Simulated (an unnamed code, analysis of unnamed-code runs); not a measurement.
# Migration in BaSiO3 (P2_12_12_1): V_O hop (2.7 Å), charge 0, part 2 of 4

How high is the barrier when O changes place in BaSiO3 (P2_12_12_1)? The case: V_O hop (2.7 Å), charge 0, in a cell of 40 host atoms with 1 O taken out.

unnamed code; plane-wave PAW DFT, PBEsol; nudged elastic band between two relaxed defect structures.

So far: Starting point; Relaxation of the start point, charge 0.

## 3. Relaxation of the end point, charge 0

Level of this step: plane-wave PAW DFT, PBEsol; relaxation of all atoms of a defect supercell (unnamed code).

The end point is relaxed in the same cell and settings, so that the two energies compare.

q0.end/input.yaml

```yaml
crystal:
  lattice:
    - [4.55150993, 5.57214019, 0.0]
    - [-4.55150993, 5.57214019, 0.0]
    - [0.0, 0.0, 12.45173061]
  atoms:
    - { symbol: Ba, position: [0.27202448, 0.54321118, 0.85837743] }
    - { symbol: Ba, position: [0.77202448, 0.04321118, 0.85837743] }
[... 2 atom lines left out ...]
    - { symbol: Ba, position: [0.29321118, 0.02202448, 0.64162257] }
    - { symbol: Ba, position: [0.79321118, 0.52202448, 0.64162257] }
[... 6 atom lines left out ...]
    - { symbol: Si, position: [0.31338879, 0.48984755, 0.57359168] }
[... 1 atom line left out ...]
    - { symbol: Si, position: [0.01015245, 0.68661121, 0.42640832] }
    - { symbol: Si, position: [0.51015245, 0.18661121, 0.42640832] }
[... 7 atom lines left out ...]
    - { symbol: O, position: [0.1816912, 0.93578528, 0.83096284] }
    - { symbol: O, position: [0.6816912, 0.43578528, 0.83096284] }
[... 2 atom lines left out ...]
    - { symbol: O, position: [0.419974, 0.660198, 0.593644] }
[... 3 atom lines left out ...]
    - { symbol: O, position: [0.20076866, 0.51823027, 0.45509382] }
[... 1 atom line left out ...]
    - { symbol: O, position: [0.48176973, 0.29923134, 0.54490618] }
    - { symbol: O, position: [0.98176973, 0.79923134, 0.54490618] }
[... 3 atom lines left out ...]
    - { symbol: O, position: [0.54923134, 0.73176973, 0.95509382] }
basis:
  ecutwfc: 420
  xc_grid: 2
hamiltonian:
  xc: pbesol
kpoints:
  mp_grid: { grid: [1, 1, 1], shift: [0.25, 0.25, 0.25] }
scf:
  occupations: { method: fixed }
  max_iter: 100
output:
  forces: true
relax:
  f_tol: 0.02
  max_steps: 70
  random_displacement: { amplitude: 0.03, seed: 1320 }
```

Run with:

```sh
$ dft run input.yaml --threads 4 --pin off --max-ram 7536MiB --backend cpu --events-out ev --progress --plain --runs-dir out
```

Numbers of over 12 decimals in the logs are rounded to 6 here.

Output:

```text
[...]
Crystal: 39 atoms, lattice volume = 631.593 Å³
Basis set: ecut = 420 eV, 12277 PW (Γ), exchange–correlation on 100×100×180 points (8 copies of the dense FFT grid, shifted against one another)
Bands: 164, of which v1, the nominal top of the filled ones, is band 125 counted from 1 (124 counted from 0)
Symmetry: 1 space group operations
k-points: 1
[...]
SCF iter   1: F=—  HF=-64829.185421 eV  |F-HF|=—  |Δ(HF+E_count)|=         —  Δρ=1.16e-2  dr2=7.87e-1  ethr=1.77e-3  ⟨swp⟩=8.0  Hψ=593  notcnv=0  defer=37
[...]
SCF iter   7: F=-64828.974506 eV  HF=-64828.974510 eV  |F-HF|=3.45e-6  |Δ(HF+E_count)|=   1.04e-5  Δρ=4.11e-5  dr2=9.56e-6  ethr=4.00e-9  ⟨swp⟩=5.0  Hψ=539  notcnv=0
SCF 1 converged in 7 iterations: F = -64828.974506 eV  dr2 = 9.56e-6
[...]
- { symbol: Si, position: [0.743935, 0.565083, 0.925167] }
    - { symbol: Si, position: [0.438941, 0.760517, 0.072319] }
    - { symbol: Si, position: [0.938326, 0.259614, 0.072158] }
    - { symbol: Si, position: [0.299862, 0.488378, 0.583537] }
    - { symbol: Si, position: [0.814969, 0.991391, 0.575229] }
    - { symbol: Si, position: [0.009628, 0.684105, 0.427597] }
    - { symbol: Si, position: [0.509146, 0.189095, 0.428709] }
    - { symbol: O, position: [0.414252, 0.175385, 0.904150] }
    - { symbol: O, position: [0.917324, 0.672315, 0.906072] }
    - { symbol: O, position: [0.328269, 0.588243, 0.087955] }
    - { symbol: O, position: [0.829026, 0.087261, 0.089908] }
    - { symbol: O, position: [0.923561, 0.162089, 0.601068] }
    - { symbol: O, position: [0.340837, 0.074282, 0.409073] }
    - { symbol: O, position: [0.833222, 0.580118, 0.408579] }
    - { symbol: O, position: [0.187036, 0.934774, 0.830555] }
[...]
- { symbol: O, position: [0.273645, 0.953657, 0.043972] }
    - { symbol: O, position: [0.771353, 0.451315, 0.043360] }
    - { symbol: O, position: [0.052609, 0.232651, 0.953950] }
    - { symbol: O, position: [0.553563, 0.733623, 0.954253] }
[key lines of the parts left out:]
SCF converged after 7 iterations
Free energy (F): -64829.565208 eV
Fermi energy:    7.264722 eV
```

It took 32 s on 4 threads of Arm Neoverse V1, shared host; peak memory 0.84 GiB.

Relaxation path:

```
step  energy less that of the first step (eV)  largest force component (eV/Å)
   1                                   0.0000                          2.2374
   2                                  -0.1650                          1.2570
   3                                  -0.4715                          0.8924
   4                                  -0.5199                          0.4346
   5                                  -0.5338                          0.2224
   6                                  -0.5855                          0.0903
   7                                  -0.5903                          0.0216
   8                                  -0.5907                          0.0080
```

The atoms that moved most (Å, from the sites as typed, ahead of the random displacement, the mean shift of all atoms taken out):

```
atom      dx      dy      dz  length
Si13  -0.057  -0.087   0.124   0.162
 Ba6  -0.094  -0.076  -0.073   0.141
 Ba5   0.078  -0.042  -0.044   0.099
 O21   0.008   0.006   0.096   0.097
 O33  -0.017   0.073   0.017   0.077
 O28  -0.002   0.011  -0.070   0.070
 O19  -0.006   0.000  -0.067   0.068
 Ba7   0.000  -0.064   0.017   0.066
```

Neighbours of O28 at the end:

```
atom  distance (Å)
Si13         1.658
 Ba5         2.561
 O34         2.604
 Ba6         2.617
 O32         2.670
 Ba7         2.889
 O29         3.125
 O35         3.161
```

Numbers from this step:

- free energy: -64829.5652 eV
- largest move from the ideal geometry of this structure, a common shift of the far atoms taken out: 0.1780 Å

The relaxation gained 0.591 eV and ended with a largest force component of 0.0080 eV/Å. The end lies 0.028 eV above the start.

(Continued in part 3 of 4.)

[Logs are printed without paths, hosts, clocks, repeated set-up lines and the standing remarks that a program may print on its own settings, such as how far it seeks lower states.]

[Hosts, paths, dates, database ids (printed as entryN), source tags and the programs' standing remarks are cut or masked in the printed files.]
